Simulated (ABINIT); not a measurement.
# SnS2 (P6_3mc): G0W0 on several meshes in ABINIT

How does the mesh move the gap of SnS2 (P6_3mc)?

Method: PBEsol and many-body steps on it, plane waves, in ABINIT 10.8.3.

### 1. The structure

It takes space group P6_3mc (No. 186, hexagonal). Conventional cell: a = 3.676 Å, b = 3.676 Å, c = 12.339 Å, α = 90.00°, β = 90.00°, γ = 120.00°. Sn has 6 S at 2.58 Å nearest. Nearest to S lie 3 Sn at 2.58 Å. Nearest to S lie 3 Sn at 2.58 Å. Farther neighbours and most contacts between anions are not listed.

Coordinates:

```cif
data_structure
_symmetry_space_group_name_H-M 'P6_3mc'
_symmetry_Int_Tables_number 186
_cell_length_a 3.6758
_cell_length_b 3.6758
_cell_length_c 12.3389
_cell_angle_alpha 90.000
_cell_angle_beta 90.000
_cell_angle_gamma 120.000
_cell_volume 144.39
loop_
_atom_site_label
_atom_site_type_symbol
_atom_site_symmetry_multiplicity
_atom_site_Wyckoff_symbol
_atom_site_fract_x
_atom_site_fract_y
_atom_site_fract_z
_atom_site_occupancy
Sn1 Sn 2 b 0.33333 0.66667 0.62500 1
S1 S 2 b 0.66667 0.33333 0.74340 1
S2 S 2 a 0.00000 0.00000 0.00659 1
```

The cell and positions are those that the Materials Project relaxed with its own functionals (PBE, PBE+U or r2SCAN), kept fixed. This is not the form that SnS2 usually takes at ambient conditions.

### 2. Empty states on the mesh, 3×3×1 mesh, 679 bands

This step: ABINIT 10.8.3; DFT, PBEsol, plane waves, norm-conserving pseudopotentials.

The sums over transitions need many empty states on a uniform mesh; this step solves for them.

The input, run.abi:

```
acell 3*1.0 Angstrom
rprim 
  3.675846880480 -0.000000000020 0.000000000000
  -1.837923440222 3.183376778928 0.000000000000
  0.000000000000 0.000000000000 12.338948620000
ntypat 2
znucl 50 16
natom 6
typat 1 1 2 2 2 2
xred 
  0.333333333333 0.666666666667 0.625000000000
  0.666666666667 0.333333333333 0.125000000000
  0.666666666667 0.333333333333 0.743404120000
  0.333333333333 0.666666666667 0.243404120000
  0.000000000000 0.000000000000 0.006587810000
  0.000000000000 0.000000000000 0.506587810000
pp_dirpath "pseudos"
pseudos "Sn.upf, S.upf"
ecut 38
ngkpt 3 3 1
nshiftk 1
shiftk 0 0 0
kptopt 1
chksymbreak 0
iscf -2
irdden 1
istwfk *1
nband 679
nbdbuf 60
tolwfr 1e-09
nstep 60
prtvol 0
indata_prefix "in"
outdata_prefix "out"
tmpdata_prefix "tmp"
```

Launch:

```bash
OMP_NUM_THREADS=1 mpirun -n 3 abinit run.abi > log
```

Numbers of over 12 decimals in the logs are rounded to 6 here.

What it wrote:

```text
.Version 10.8.3 of ABINIT. v10.8.2 released Aug 2026.

 Symmetries : space group P6_3 m c (#186); Bravais hP (primitive hexag.)
[... echo of the input left out ...]
== DATASET  1 ==================================================================
-   mpi_nproc: 3, omp_nthreads: 1 (-1 if OMP is not activated)

--- !DatasetInfo
iteration_state: {dtset: 1, }
dimensions: {natom: 6, nkpt: 3, mband: 679, nsppol: 1, nspinor: 1, nspden: 1, mpw: 11033, }
cutoff_energies: {ecut:  38.0, pawecutdg:  -1.0, }
[...]
5.43509    5.45788    5.45885    5.45918    5.45920    5.46584    5.48171    5.48182
   5.49299    5.49473    5.49485    5.50397    5.50426    5.50730    5.50992    5.51491
   5.51518    5.52882    5.53027    5.54022    5.54860    5.55655    5.57059
 prteigrs : prtvol=0 or 1, do not print more k-points.

== END DATASET(S) ==============================================================
================================================================================

 -outvars: echo values of variables after computation  --------
            nband         679
             nkpt           3
          spgroup         186
 [... the other variables as echoed above ...]

 Calculation completed.
```

Run time: 14 min. Hardware: 3 MPI ranks of Arm Neoverse V1, shared host; peak memory 0.84 GiB; 42 min of CPU time.

Numbers from this step:

```
gap                                                           : 1.901 eV
k of the valence top                                          : 0, 0, 0
k of the conduction bottom                                    : 0.3333, 0, 0
least direct gap                                              : 1.958 eV
k points computed                                             : 3
lowest point of the top converged band, above the valence top : 136.6012 eV
```

On this mesh the gap is 1.901 eV.

The density comes from a self-consistent run that is not shown.

### 3. Screening, 3×3×1 mesh, 150 bands, screening to 68.6 eV

The RPA dielectric matrix is built and inverted for each q.

This step: RPA screening on PBEsol, plane waves, norm-conserving pseudopotentials.

Edit run.abi of step 2 so:

```diff
@@ -24,10 +24,11 @@
 chksymbreak 0
-iscf -2
-irdden 1
 istwfk *1
-nband 679
-nbdbuf 60
-tolwfr 1e-09
-nstep 60
-prtvol 0
+occopt 1
+irdwfk 1
+optdriver 3
+nband 150
+ecuteps 2.52
+inclvkb 2
+awtr 1
+symchi 1
 indata_prefix "in"
```

Launch:

```bash
OMP_NUM_THREADS=1 mpirun -n 4 abinit run.abi > log
```

What it wrote:

```text
.Version 10.8.3 of ABINIT. v10.8.2 released Aug 2026.

 Symmetries : space group P6_3 m c (#186); Bravais hP (primitive hexag.)
[... echo of the input left out ...]
== DATASET  1 ==================================================================
-   mpi_nproc: 4, omp_nthreads: 1 (-1 if OMP is not activated)

--- !DatasetInfo
iteration_state: {dtset: 1, }
dimensions: {natom: 6, nkpt: 3, mband: 150, nsppol: 1, nspinor: 1, nspden: 1, mpw: 11033, }
cutoff_energies: {ecut:  38.0, pawecutdg:  -1.0, }
electrons: {nelect:   6.80000000E+01, charge:   0.00000000E+00, occopt:   1.00000000E+00, tsmear:   1.00000000E-02, }

 SCREENING: Calculation of the susceptibility and dielectric matrices

 Based on a program developped by R.W. Godby, V. Olevano, G. Onida, and L. Reining.
 Incorporated in ABINIT by V. Olevano, G.-M. Rignanese, and M. Torrent.
.Using double precision arithmetic ; gwpc =  8

[... cell and pseudopotentials left out ...]
--------------------------------------------------------------------------------

 ==== K-mesh for the wavefunctions ====
 Number of points in the irreducible wedge :     3
[... list of points left out ...]
 Together with 12 symmetry operations and time-reversal symmetry
 yields     9 points in the full Brillouin Zone.

 ==== Q-mesh for the screening function ====
 Number of points in the irreducible wedge :     3
[... list of points left out ...]
 Together with 12 symmetry operations and time-reversal symmetry
 yields     9 points in the full Brillouin Zone.

 setmesh: FFT mesh size selected  =    24x   24x   90
          total number of points  =        51840

 vcoul_init : cutoff-mode = AUXILIARY_FUNCTION
 q-points for optical limit:   1
     1)      0.000010    0.000020    0.000030

- screening: taking advantage of time-reversal symmetry
- Maximum band index for partially occupied states nbvw = 34
- Remaining bands to be divided among processors   nbcw = 116
- Number of bands treated by each node ~29

 Number of electrons calculated from density =   68.0000; Expected =   68.0000
 average of density, n =  0.069789
 r_s =    1.5067
 omega_plasma =   25.4830 [eV]

 calculating chi0 at frequencies [eV] :
  1    0.000000E+00    0.000000E+00
  2    0.000000E+00    2.548296E+01

--------------------------------------------------------------------------------
  q-point number  1        q = ( 0.000000, 0.000000, 0.000000) [r.l.u.]
--------------------------------------------------------------------------------
[... chi0 elements left out ...]
 For q-point:  0.000010 0.000020 0.000030
  dielectric constant =  12.4230
  dielectric constant without local fields =  13.9227

  Average fulfillment of the sum rule on Im[epsilon] for q-point    1 :     54.67  [%]
[... wings left out ...]
  q-point number  2        q = ( 0.333333, 0.000000, 0.000000) [r.l.u.]
--------------------------------------------------------------------------------
[... chi0 elements left out ...]
  Average fulfillment of the sum rule on Im[epsilon] for q-point    2 :     53.09  [%]

 [... 1 further q-points ...]
```

Run time: 48 s. Hardware: 4 MPI ranks; peak memory 1.3 GiB; 3.2 min of CPU time.

Numbers from this step:

- ε∞ with local fields, on this mesh, along the program's q direction: 12.42
- the same without local fields: 13.92
- plasma frequency: 25.48 eV
- plane waves in the screening matrix: 203

Local fields lower ε∞ by 11 %. On a Γ-centred mesh this coarse the value itself is usually too large, while a short band sum pulls it down.

### 4. 3×3×1

The self-energy is evaluated for the states that the input lists, and the levels follow from it, in one-shot runs by the linearised quasiparticle equation.

This step: G0W0 on PBEsol, plane waves, norm-conserving pseudopotentials.

Edit run.abi of step 3 so:

```diff
@@ -27,8 +27,17 @@
 irdwfk 1
-optdriver 3
+optdriver 4
 nband 150
+gwcalctyp 0
+ecutsigx 38
+symsigma 1
+nkptgw 2
+kptgw 
+  0.0000000000 0.0000000000 0.0000000000
+  0.3333333333 0.0000000000 0.0000000000
+bdgw 
+  32 36
+  33 36
 ecuteps 2.52
-inclvkb 2
-awtr 1
-symchi 1
+irdscr 1
+ppmodel 1
 indata_prefix "in"
```

What it wrote:

```text
.Version 10.8.3 of ABINIT. v10.8.2 released Aug 2026.

 Symmetries : space group P6_3 m c (#186); Bravais hP (primitive hexag.)
[... echo of the input left out ...]
== DATASET  1 ==================================================================
-   mpi_nproc: 4, omp_nthreads: 1 (-1 if OMP is not activated)

--- !DatasetInfo
iteration_state: {dtset: 1, }
dimensions: {natom: 6, nkpt: 3, mband: 150, nsppol: 1, nspinor: 1, nspden: 1, mpw: 11033, }
cutoff_energies: {ecut:  38.0, pawecutdg:  -1.0, }
electrons: {nelect:   6.80000000E+01, charge:   0.00000000E+00, occopt:   1.00000000E+00, tsmear:   1.00000000E-02, }

 SIGMA: Calculation of the GW corrections

 Based on a program developped by R.W. Godby, V. Olevano, G. Onida, and L. Reining.
 Incorporated in ABINIT by V. Olevano, G.-M. Rignanese, and M. Torrent.
.Using double precision arithmetic ; gwpc =  8

[... cell and pseudopotentials left out ...]
--------------------------------------------------------------------------------

 ==== K-mesh for the wavefunctions ====
 Number of points in the irreducible wedge :     3
[... list of points left out ...]
 Together with 12 symmetry operations and time-reversal symmetry
 yields     9 points in the full Brillouin Zone.

 ==== Q-mesh for screening function ====
 Number of points in the irreducible wedge :     3
[... list of points left out ...]
 Together with 12 symmetry operations and time-reversal symmetry
 yields     9 points in the full Brillouin Zone.

 vcoul_init : cutoff-mode = AUXILIARY_FUNCTION
 q-points for optical limit:   1
     1)      0.000010    0.000020    0.000030
 setmesh: FFT mesh size selected  =    45x   45x  144
          total number of points  =       291600

 Number of electrons calculated from density =   68.0000; Expected =   68.0000
 average of density, n =  0.069789
 r_s =    1.5067
 omega_plasma =   25.4830 [eV]

 === KS Band Gaps ===
  >>>> For spin  1
   Minimum direct gap =   1.9581 [eV], located at k-point      :   0.0000  0.0000  0.0000
   Fundamental gap    =   1.9007 [eV], Top of valence bands at :   0.0000  0.0000  0.0000
                                       Bottom of conduction at :   0.3333  0.0000  0.0000
 SIGMA fundamental parameters:
 PLASMON POLE MODEL  1
 number of plane-waves for SigmaX                11033
 number of plane-waves for SigmaC and W            203
 number of plane-waves for wavefunctions         11033
 number of bands                                   150
 number of independent spin polarizations            1
 number of spinorial components                      1
 number of k-points in IBZ                           3
 number of q-points in IBZ                           3
 number of symmetry operations                      12
 number of k-points in BZ                            9
 number of q-points in BZ                            9
 number of frequencies for dSigma/dE                 9
 frequency step for dSigma/dE [eV]                0.25
 number of omega for Sigma on real axis              0
 max omega for Sigma on real axis  [eV]           0.00
 zcut for avoiding poles [eV]                     0.10

 EPSILON^-1 parameters (SCR file):
 dimension of the eps^-1 matrix on file            203
 dimension of the eps^-1 matrix used               203
 number of plane-waves for wavefunctions         11033
 number of bands                                   150
 number of q-points in IBZ                           3
 number of frequencies                               2
 number of real frequencies                          1
 number of imag frequencies                          1

 matrix elements of self-energy operator (all in [eV])

 Perturbative Calculation

--- !SelfEnergy_ee
iteration_state: {dtset: 1, }
kpoint     : [   0.000,    0.000,    0.000, ]
spin       : 1
KS_gap     :    1.958
QP_gap     :    3.035
Delta_QP_KS:    1.077
data: !SigmaeeData |
     Band     E0 <VxcDFT>   SigX SigC(E0)      Z dSigC/dE  Sig(E)    E-E0       E
       32   3.733 -13.600 -16.567   2.571   0.770  -0.299 -13.905  -0.305   3.428
       33   3.733 -13.600 -16.567   2.571   0.770  -0.299 -13.905  -0.305   3.428
       34   3.833 -13.191 -16.329   2.669   0.769  -0.301 -13.552  -0.360   3.472
       35   5.791 -12.841  -8.712  -3.230   0.797  -0.255 -12.124   0.716   6.507
       36   6.769 -13.733  -9.378  -3.315   0.790  -0.266 -12.911   0.821   7.590

--- !SelfEnergy_ee
iteration_state: {dtset: 1, }
kpoint     : [   0.333,    0.000,    0.000, ]
spin       : 1
KS_gap     :    1.982
QP_gap     :    3.008
Delta_QP_KS:    1.027
data: !SigmaeeData |
     Band     E0 <VxcDFT>   SigX SigC(E0)      Z dSigC/dE  Sig(E)    E-E0       E
       33   3.705 -13.124 -16.233   2.620   0.770  -0.299 -13.500  -0.376   3.329
       34   3.752 -13.474 -16.427   2.549   0.770  -0.299 -13.785  -0.311   3.441
       35   5.733 -12.635  -8.694  -3.039   0.794  -0.260 -11.919   0.716   6.449
       36   5.996 -12.763  -8.698  -3.128   0.793  -0.261 -12.020   0.744   6.739

== END DATASET(S) ==============================================================
================================================================================

 -outvars: echo values of variables after computation  --------
           etotal      0.0000000000E+00
            nband         150
             nkpt           3
          spgroup         186
 [... the other variables as echoed above ...]

 Calculation completed.
```

The job ended after 11 s (4 MPI ranks; peak memory 1.3 GiB).

Numbers from this step:

| Property | Result |
| --- | --- |
| G0W0 gap on the points computed | 2.977 eV |
| starting gap on the mesh | 1.901 eV |
| k of the valence top | 0, 0, 0 |
| k of the conduction bottom | 0.3333, 0, 0 |
| Z at the valence top | 0.769 |
| Z at the conduction bottom | 0.794 |
| least direct G0W0 gap on the computed points | 3.008 eV |

The gap on the mesh goes from 1.90 eV to 2.98 eV, a correction of +1.08 eV.

### 5. Empty states on the mesh, 6×6×2 mesh, 164 bands

This step: DFT, PBEsol, plane waves, norm-conserving pseudopotentials.

Edit run.abi of step 4 so:

```diff
@@ -19,3 +19,3 @@
 ecut 38
-ngkpt 3 3 1
+ngkpt 6 6 2
 nshiftk 1
@@ -24,20 +24,10 @@
 chksymbreak 0
+iscf -2
+irdden 1
 istwfk *1
-occopt 1
-irdwfk 1
-optdriver 4
-nband 150
-gwcalctyp 0
-ecutsigx 38
-symsigma 1
-nkptgw 2
-kptgw 
-  0.0000000000 0.0000000000 0.0000000000
-  0.3333333333 0.0000000000 0.0000000000
-bdgw 
-  32 36
-  33 36
-ecuteps 2.52
-irdscr 1
-ppmodel 1
+nband 164
+nbdbuf 14
+tolwfr 1e-09
+nstep 60
+prtvol 0
 indata_prefix "in"
```

What it wrote:

```text
.Version 10.8.3 of ABINIT. v10.8.2 released Aug 2026.

 Symmetries : space group P6_3 m c (#186); Bravais hP (primitive hexag.)
[... echo of the input left out ...]
== DATASET  1 ==================================================================
-   mpi_nproc: 4, omp_nthreads: 1 (-1 if OMP is not activated)

--- !DatasetInfo
iteration_state: {dtset: 1, }
dimensions: {natom: 6, nkpt: 14, mband: 164, nsppol: 1, nspinor: 1, nspden: 1, mpw: 11033, }
cutoff_energies: {ecut:  38.0, pawecutdg:  -1.0, }
[...]
1.71653    1.74152    1.74152    1.75626    1.77906    1.78446    1.78446    1.78522
   1.78522    1.79485    1.80943    1.80943    1.84044    1.87474    1.87475    1.87963
   1.88252    1.89570    1.89872    1.89920
 prteigrs : prtvol=0 or 1, do not print more k-points.

== END DATASET(S) ==============================================================
================================================================================

 -outvars: echo values of variables after computation  --------
            nband         164
             nkpt          14
          spgroup         186
 [... the other variables as echoed above ...]

 Calculation completed.
```

It took 4.7 min on 4 MPI ranks; peak memory 0.79 GiB; 19 min of CPU time.

This step gave:

```yaml
gap: 1.332 eV
k_of_the_valence_top: 0.1667, 0.1667, 0
k_of_the_conduction_bottom: 0.5, 0, 0
least_direct_gap: 1.545 eV
k_points_computed: 14
lowest_point_of_the_top_converged_band_above_the_valence_top: 42.76 eV
```

On this mesh the gap is 1.332 eV.

### 6. Screening, 6×6×2 mesh, 150 bands, screening to 68.6 eV

This step: RPA screening on PBEsol, plane waves, norm-conserving pseudopotentials.

Edit run.abi of step 5 so:

```diff
@@ -24,10 +24,11 @@
 chksymbreak 0
-iscf -2
-irdden 1
 istwfk *1
-nband 164
-nbdbuf 14
-tolwfr 1e-09
-nstep 60
-prtvol 0
+occopt 1
+irdwfk 1
+optdriver 3
+nband 150
+ecuteps 2.52
+inclvkb 2
+awtr 1
+symchi 1
 indata_prefix "in"
```

What it wrote:

```text
.Version 10.8.3 of ABINIT. v10.8.2 released Aug 2026.

 Symmetries : space group P6_3 m c (#186); Bravais hP (primitive hexag.)
[... echo of the input left out ...]
== DATASET  1 ==================================================================
-   mpi_nproc: 4, omp_nthreads: 1 (-1 if OMP is not activated)

--- !DatasetInfo
iteration_state: {dtset: 1, }
dimensions: {natom: 6, nkpt: 14, mband: 150, nsppol: 1, nspinor: 1, nspden: 1, mpw: 11033, }
cutoff_energies: {ecut:  38.0, pawecutdg:  -1.0, }
electrons: {nelect:   6.80000000E+01, charge:   0.00000000E+00, occopt:   1.00000000E+00, tsmear:   1.00000000E-02, }

 SCREENING: Calculation of the susceptibility and dielectric matrices

 Based on a program developped by R.W. Godby, V. Olevano, G. Onida, and L. Reining.
 Incorporated in ABINIT by V. Olevano, G.-M. Rignanese, and M. Torrent.
.Using double precision arithmetic ; gwpc =  8

[... cell and pseudopotentials left out ...]
--------------------------------------------------------------------------------

 ==== K-mesh for the wavefunctions ====
 Number of points in the irreducible wedge :    14
[... list of points left out ...]
 Together with 12 symmetry operations and time-reversal symmetry
 yields    72 points in the full Brillouin Zone.

 ==== Q-mesh for the screening function ====
 Number of points in the irreducible wedge :    14
[... list of points left out ...]
 Together with 12 symmetry operations and time-reversal symmetry
 yields    72 points in the full Brillouin Zone.

 setmesh: FFT mesh size selected  =    24x   24x   90
          total number of points  =        51840

 vcoul_init : cutoff-mode = AUXILIARY_FUNCTION
 q-points for optical limit:   1
     1)      0.000010    0.000020    0.000030

- screening: taking advantage of time-reversal symmetry
- Maximum band index for partially occupied states nbvw = 34
- Remaining bands to be divided among processors   nbcw = 116
- Number of bands treated by each node ~29

 Number of electrons calculated from density =   68.0000; Expected =   68.0000
 average of density, n =  0.069789
 r_s =    1.5067
 omega_plasma =   25.4830 [eV]

 calculating chi0 at frequencies [eV] :
  1    0.000000E+00    0.000000E+00
  2    0.000000E+00    2.548296E+01

--------------------------------------------------------------------------------
  q-point number  1        q = ( 0.000000, 0.000000, 0.000000) [r.l.u.]
--------------------------------------------------------------------------------
[... chi0 elements left out ...]
 For q-point:  0.000010 0.000020 0.000030
  dielectric constant =   7.9550
  dielectric constant without local fields =   9.1159

  Average fulfillment of the sum rule on Im[epsilon] for q-point    1 :     54.59  [%]
[... wings left out ...]
  q-point number  2        q = ( 0.166667, 0.000000, 0.000000) [r.l.u.]
--------------------------------------------------------------------------------
[... chi0 elements left out ...]
  Average fulfillment of the sum rule on Im[epsilon] for q-point    2 :     57.98  [%]

 [... 12 further q-points ...]
```

It took 12 min on 4 MPI ranks; peak memory 4 GiB; 46 min of CPU time.

This step gave:

```yaml
eps_infinity_with_local_fields_on_this_mesh_along_the_program_s_q_direction: 7.955
the_same_without_local_fields: 9.116
plasma_frequency: 25.48 eV
plane_waves_in_the_screening_matrix: 203
```

(Continued in part 2 of 2.)

[Paths, hosts, dates, memory and timing lines, banners, echoed tables and standing remarks are left out of the program output.]

[Logs are printed without paths, hosts, clocks, repeated set-up lines and the standing remarks that a program may print on its own settings, such as how far it seeks lower states.]

[Runs of the session that timed out or met a known fault of the program may be left out.]

[Hosts, paths, dates, database ids (printed as entryN), source tags and the programs' standing remarks are cut or masked in the printed files.]

[G0W0 gaps are taken among the corrected bands and points alone; a level outside them can change the order at an edge.]

[Where the unnamed code stands beside ABINIT at settings called matched, ABINIT's density can come from a denser mesh and the files from another edition; pairs whose starting gaps differed by over 0.03 eV were left out, so agreement reads better than it is.]
